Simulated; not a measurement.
# The substitutional impurity Ge_Sn in SnO2 (P4_2/mnm) at charge +1, part 2 of 2

Aim: the structure, spin and electronic states of Ge_Sn in SnO2 (P4_2/mnm) with charge +1. The model is a cell of 72 host atoms with 1 Sn taken out and 1 Ge put in.

Plane-wave PAW DFT, r2SCAN; relaxation and single points of a defect supercell at fixed charge in a uniform background.

So far: The starting structure; Relaxing the atoms, r2SCAN.

## 3. Single point

Level of this step: plane-wave PAW DFT, r2SCAN; single point of a charged defect supercell on the structure relaxed with r2SCAN; PAW set soft_1.

Defect states can disperse in a cell of this size, so the energy is taken again at a 2×2×2 shifted mesh, on the relaxed structure. This run also reports how far each state near the gap is spread, and the spin density at the nuclei.

The sampling is now a 2×2×2 shifted mesh.

qp1_M1.point/input.yaml

```yaml
crystal:
  checkpoint: "../qp1_M1.relax.run"
  host: checkpoint
total_charge: 1
basis:
  ecutwfc: 500
  xc_grid: 2
hamiltonian:
  xc: r2scan
  pseudopotentials: { kind: paw, paw: { folder: soft_1 } }
kpoints:
  mp_grid: { grid: [2, 2, 2], shift: [0.5, 0.5, 0.5] }
magnetization:
  spin_polarized: true
  initial_magnetization: 1
  spin_locking: { lock_magnetization: hard }
scf:
  occupations: { method: fermi_dirac, width: 0.01 }
  max_iter: 60
output:
  forces: true
  eigenvalues: true
  charged_corrections:
    epsilon: [4.6, 4.6, 4.91]
    static_epsilon: [13.48, 13.48, 10.42]
    defect_position: [0.5, 0.5, 0.666667]
  eigenstates: { localisation: true }
  populations: true
  efg: {}
checkpoint:
  read: "../qp1_M1.relax.run"
  write: "../qp1_M1.point.run"
  compress: false
  write_wavefunctions: false
  write_every: 100000
```

On the command line:

```console
$ dft run input.yaml --threads 4 --pin off --max-ram 15073MiB --backend cpu --events-out ev --progress --plain --runs-dir out
```

Numbers of over 12 decimals in the logs are rounded to 6 here.

Log:

```text
[...]
crystal.checkpoint: the structure is that of <dir>, a `relax` run, at its step 5: its result, under r2scan at a charge of 1 e; 72 atoms read, 0 with a starting moment; crystal.structure_sha256 for this input is
Sn: output.efg is read without spin–orbit coupling, which moves field gradients at and beside such atoms by some per cent and up to a factor of two; PAW files take it under magnetization.noncollinear and magnetization.spin_orbit
[...]
Crystal: 72 atoms, lattice volume = 869.415 Å³
Basis set: ecut = 500 eV, 22119 PW (Γ), exchange–correlation on 144×144×144 points (8 copies of the dense FFT grid, shifted against one another)
Bands: 384, of which v1, the nominal top of the filled ones, is band 312 counted from 1 (311 counted from 0)
Symmetry: 1 space group operations
[...]
k-points: 4 of 8 (time reversal used)
[...]
Stability of the state it starts from, as read at its close in the collinear treatment: not read, because the mixer in use, unlike msr1, does not test its closes by its own steps (another_mixer); its run was given moments
Starting moments: Σ|m| = 1 μB on 72 of 72 sites; this step starts from the density that it was given
[...]
SCF iter   9: F=-170503.000974 eV  HF=-170503.000974 eV  |F-HF|=6.96e-9  |Δ(HF+E_count)|=   4.92e-8  Δρ=5.72e-7 (↑5.12e-7 ↓5.72e-7)  dr2=5.77e-9  dr2_τ=1.70e-10  dr2_m=1.83e-10  M=1.000 μB ∫|m|=1.193 μB  ethr=1.61e-11  ⟨swp⟩=6.0  Hψ=8693  notcnv=0
SCF 1 converged in 9 iterations: F = -170503.000974 eV  dr2 = 5.77e-9
[...]
this state was not tested for a lower state beside it, because the mixer in use, unlike msr1, does not test its closes by its own steps (another_mixer; see scf.mixing.algorithm and scf.lower_state_search)
SCF converged after 9 iterations
Magnetization: 1.0000 μB (312.0000 up, 311.0000 down)
Absolute magnetization: 1.1925 μB (∫|ρ↑−ρ↓|, with the PAW one-centre terms)
[...]
Per-site moments (μB) at R_I (Å): [(-0.000507105, 0.849676), (-0.000537443, 0.852902), (0.012101, 0.849707), [... 69 left out ...]
Free energy (F): -170503.000974 eV
[...]
Internal energy: -170503.000974 eV  (E = F + TS)
E sigma→0 (E₀):  -170503.000974 eV
Entropy (-TS):   -0.000000 eV (-0.000 meV/atom)
Fermi energy:    8.632435 (↑ 10.066575, ↓ 8.554013) eV
[...]
--- Forces (eV/Å), atoms counted from 1 ---
  atom   1  Sn     0.00065567     0.00255325    -0.00764340
  atom   2  Sn     0.00086619     0.00219062    -0.00955542
  [... 15 atoms left out ...]
  atom  18  O     -0.00012435     0.00118697    -0.00355369
  [... 9 atoms left out ...]
  atom  28  O      0.00342162     0.00193580     0.00715322
  [... 5 atoms left out ...]
  atom  34  O     -0.00682452    -0.00070380    -0.00668137
  [... 1 atom left out ...]
  atom  36  O     -0.00201466    -0.00572870    -0.00067336
  [... 8 atoms left out ...]
  atom  45  O      0.00352931     0.00385920     0.00728642
  [... 5 atoms left out ...]
  atom  51  O     -0.00057340    -0.00581657    -0.00648732
  [... 4 atoms left out ...]
  atom  56  Sn    -0.00380349    -0.00404963     0.01602093
  [... 5 atoms left out ...]
  atom  62  Sn     0.00687651     0.00396635    -0.01553030
  [... 5 atoms left out ...]
  atom  68  Ge    -0.00020792    -0.00124580    -0.00835983
  [... 2 atoms left out ...]
  atom  71  O     -0.00028463    -0.00134049     0.00184715
  [... 1 atom left out ...]
  max |Σ_I F_I| component: 1.60e-4 eV/Å
--- PAW observables at the nuclei: V_zz in 10²¹ V/m², potentials from the cell's mean, atoms counted from 1 ---
  [... 34 lines on atoms farther from the defect left out ...]
  atom  18  O  V_zz =    -9.283204   η = 0.5270   by run symmetry: allowed
            electrostatic potential = -626.578105 V   contact ρ = 2156.065038 e/Å³   contact ρ_s (e/Å³): all electrons +0.056641, valence +0.175955
  [... 18 lines on atoms farther from the defect left out ...]
  atom  28  O  V_zz =    -9.975091   η = 0.3972   by run symmetry: allowed
[...]
atom  34  O  V_zz =    -9.976322   η = 0.3979   by run symmetry: allowed
[...]
atom  36  O  V_zz =    -9.987476   η = 0.1311   by run symmetry: allowed
[...]
atom  45  O  V_zz =    -9.972507   η = 0.3974   by run symmetry: allowed
[...]
atom  51  O  V_zz =    -9.974450   η = 0.3978   by run symmetry: allowed
[...]
atom  56  Sn V_zz =    +9.097857   η = 0.0523   by run symmetry: allowed
[...]
atom  62  Sn V_zz =    +9.092974   η = 0.0533   by run symmetry: allowed
[...]
atom  68  Ge V_zz =    -2.271019   η = 0.3706   by run symmetry: allowed
[...]
atom  71  O  V_zz =    -9.285352   η = 0.5272   by run symmetry: allowed
[...]
F Makov-Payne    = n/a  (the rows are of the electrons' constant alone; dft place-levels tells what screens the charge)
[...]
--- Band table (eV; the first three rows and the last of 8) ---
[...]
[... further k-points left out ...]
--- Löwdin populations: 72 sites ---
  site symbol       q [e]    m [muB]
     0     Sn     12.1343    -0.0027
     1     Sn     12.1395    -0.0029
  [... 15 atoms left out ...]
    17      O      6.7666     0.0736
  [... 9 atoms left out ...]
    27      O      6.7753     0.0490
  [... 5 atoms left out ...]
    33      O      6.7753     0.0489
  [... 1 atom left out ...]
    35      O      6.8475     0.0224
  [... 8 atoms left out ...]
    44      O      6.7753     0.0491
  [... 5 atoms left out ...]
    50      O      6.7753     0.0490
  [... 4 atoms left out ...]
    55     Sn     12.1407    -0.0046
  [... 5 atoms left out ...]
    61     Sn     12.1408    -0.0046
  [... 5 atoms left out ...]
    67     Ge     12.5055    -0.0090
  [... 2 atoms left out ...]
    70      O      6.7666     0.0735
  [... 1 atom left out ...]
  spilling = 0.004937 (of n_electrons = 623.000000)
```

Wall time 7 min (4 threads of Arm Neoverse V1, shared host); peak memory 8.1 GiB; 26 min of CPU time.

Reading the cycles: dr2 is the Hartree energy of the density residual (eV), the measure of convergence; HF is the Harris–Foulkes estimate of the energy, which meets the free energy F at convergence.

Under r2SCAN at a 2×2×2 shifted mesh the largest force component on this structure is 0.02 eV/Å.

States next to the filling edge at the first k-point, on the run's own zero (eigenstates.tsv). The participation number counts the atoms that a state is spread over, of 72; bands count from 0.

| spin | band | energy (eV) | occupation | participation | largest share on | share |
| --- | --- | --- | --- | --- | --- | --- |
| down | 305 | 8.217 | 1.00 | 38.4 | O16 | 0.04 |
| down | 306 | 8.218 | 1.00 | 38.3 | O42 | 0.05 |
| down | 307 | 8.247 | 1.00 | 28.3 | O60 | 0.08 |
| down | 308 | 8.300 | 1.00 | 34.1 | O36 | 0.06 |
| down | 309 | 8.327 | 1.00 | 33.7 | O39 | 0.05 |
| down | 310 | 8.418 | 1.00 | 19.5 | O18 | 0.12 |
| down | 311 | 8.690 | 0.00 | 37.5 | O18 | 0.06 |
| down | 312 | 11.580 | 0.00 | 69.3 | Ge68 | 0.02 |
| down | 313 | 13.062 | 0.00 | 45.2 | Sn62 | 0.05 |
| down | 314 | 13.139 | 0.00 | 47.7 | Sn20 | 0.04 |
| down | 315 | 13.325 | 0.00 | 69.7 | Ge68 | 0.02 |
| up | 306 | 8.141 | 1.00 | 39.3 | O39 | 0.04 |
| up | 307 | 8.163 | 1.00 | 31.8 | O60 | 0.07 |
| up | 308 | 8.222 | 1.00 | 36.4 | O36 | 0.05 |
| up | 309 | 8.243 | 1.00 | 30.5 | O72 | 0.06 |
| up | 310 | 8.274 | 1.00 | 28.0 | O18 | 0.07 |
| up | 311 | 8.575 | 1.00 | 47.6 | O18 | 0.03 |
| up | 312 | 11.561 | 0.00 | 69.2 | Ge68 | 0.02 |
| up | 313 | 13.041 | 0.00 | 45.2 | Sn62 | 0.05 |
| up | 314 | 13.121 | 0.00 | 47.7 | Sn20 | 0.04 |
| up | 315 | 13.308 | 0.00 | 69.7 | Ge68 | 0.02 |
| up | 316 | 13.820 | 0.00 | 60.9 | Sn19 | 0.02 |

Under r2SCAN at the first k-point of a 2×2×2 shifted mesh, the highest filled state is spin up, spread over 48 of 72 atoms, and the lowest empty one, 0.11 eV above it, is spin down, spread over 37 of 72 atoms.

Löwdin populations of the atoms near the centre, and their excess over far atoms of the same element, which can also hold differences between inequivalent host sites (the log counts sites from 0):

```csv
atom,distance from the centre (Å),electrons,excess
Ge68,0.00,12.505,-
O34,1.93,6.775,-0.074
O51,1.93,6.775,-0.074
O45,1.93,6.775,-0.074
O28,1.93,6.775,-0.074
O18,1.94,6.767,-0.083
O71,1.94,6.767,-0.083
Sn56,3.16,12.141,0.005
```

The largest moments in the atoms' spheres: O18 0.06, O71 0.06, O45 0.04, O28 0.04, O51 0.04, O34 0.04 μB.

Isotropic hyperfine couplings from the contact spin densities (Fermi contact term with core polarisation, no dipolar part), the largest:

| atom | isotope | distance from the centre (Å) | contact spin density (e/Å³) | A (MHz) |
| --- | --- | --- | --- | --- |
| Sn13 | 119Sn | 3.69 | -0.226 | 56.2 |
| Sn61 | 119Sn | 3.69 | -0.226 | 56.1 |
| Sn67 | 119Sn | 3.69 | -0.226 | 56.0 |
| Sn7 | 119Sn | 3.69 | -0.226 | 56.0 |
| Sn62 | 119Sn | 3.17 | -0.224 | 55.6 |
| Sn56 | 119Sn | 3.16 | -0.224 | 55.5 |
| Sn43 | 119Sn | 3.70 | -0.190 | 47.2 |
| Sn25 | 119Sn | 3.70 | -0.190 | 47.1 |
| Sn49 | 119Sn | 3.70 | -0.190 | 47.1 |
| Sn31 | 119Sn | 3.70 | -0.189 | 47.1 |

From the caveats of place-levels on the r2SCAN run of this state at a 2×2×2 shifted mesh, each cut to its opening words:

- charge +1 (1 μB): it parts from the run at its places by a charge that spreads by about 2.9 Å along one vector (1.6 Å or more is wide), by its potential at epsilon [4.6, 4.6, [...]
- charge +1 (1 μB): a band-filling correction moves a carrier to the host's band edge, which changes its energy by -0.193 eV
- charge +1 (1 μB): flagged: stability check not made

## 4. Summary of results

```yaml
charge: +1
total_moment: 1.00 μB, locked in the input
energy_gained_in_the_first_finished_relaxation_of_this_state_as_set_up: 2.39 eV, from the randomly displaced start
largest_displacement_from_the_ideal_sites: 0.14 Å
neighbours_of_ge68: O 1.93, O 1.93, O 1.93, O 1.93, O 1.94, O 1.94 Å
move_of_ge68_off_its_site: 0.00 Å
highest_filled_state_at_the_first_k_point: spin up, spread over 48 of 72 atoms
lowest_empty_state_at_the_first_k_point: 0.11 eV above it, spin down, spread over 37 of 72 atoms
largest_moment_in_an_atom_s_sphere: 0.06 μB on O18; 1 other comes within a tenth of that
```

At charge +1 the cell relaxes by 2.39 eV from its start (a figure that depends in part on that start) in its first finished relaxation; after the last one (r2SCAN) atoms stand up to 0.14 Å from the ideal sites; at the first k-point the highest filled state is spread over 48 of 72 atoms and the lowest empty one lies 0.11 eV above it. place-levels (r2SCAN) holds charge +1 at 1 μB, and puts (+1/0) at 0.00 eV (with band filling) above the valence top, with a gap of 1.80 eV. The energy fell by 2.385 eV from the randomly displaced start; against the sites as typed, O45 ends farthest off, by 0.14 Å. Against a neutral run at the same places, place-levels reads the difference in charge as wide (2.86 Å where it is widest against the cell, wide from 1.65 Å); the carrier so read can be that of either run. Under r2SCAN at a 2×2×2 shifted mesh, the place-levels run that reads this state adds a band-filling term of -0.19 eV, which it does where it finds carriers beyond a band edge of the host. Under r2SCAN the spin or a carrier reads as spread out; as far as it is, those hyperfine couplings shrink as the cell grows and aren't those of a centre alone. Keep in mind: r2SCAN makes the gap too small and tends to spread out bound carriers; spin–orbit coupling, which can matter with heavy atoms, is left out.

[Logs are printed without paths, hosts, clocks, repeated set-up lines and the standing remarks that a program may print on its own settings, such as how far it seeks lower states.]

[Hosts, paths, dates, database ids (printed as entryN), source tags and the programs' standing remarks are cut or masked in the printed files.]

[A defect's name tells the site on which it was built; relaxed atoms can leave that site.]

[For some hosts the program warned that the k-mesh of the response run may be too coarse for force constants and the static dielectric constant; such warnings are not shown here.]
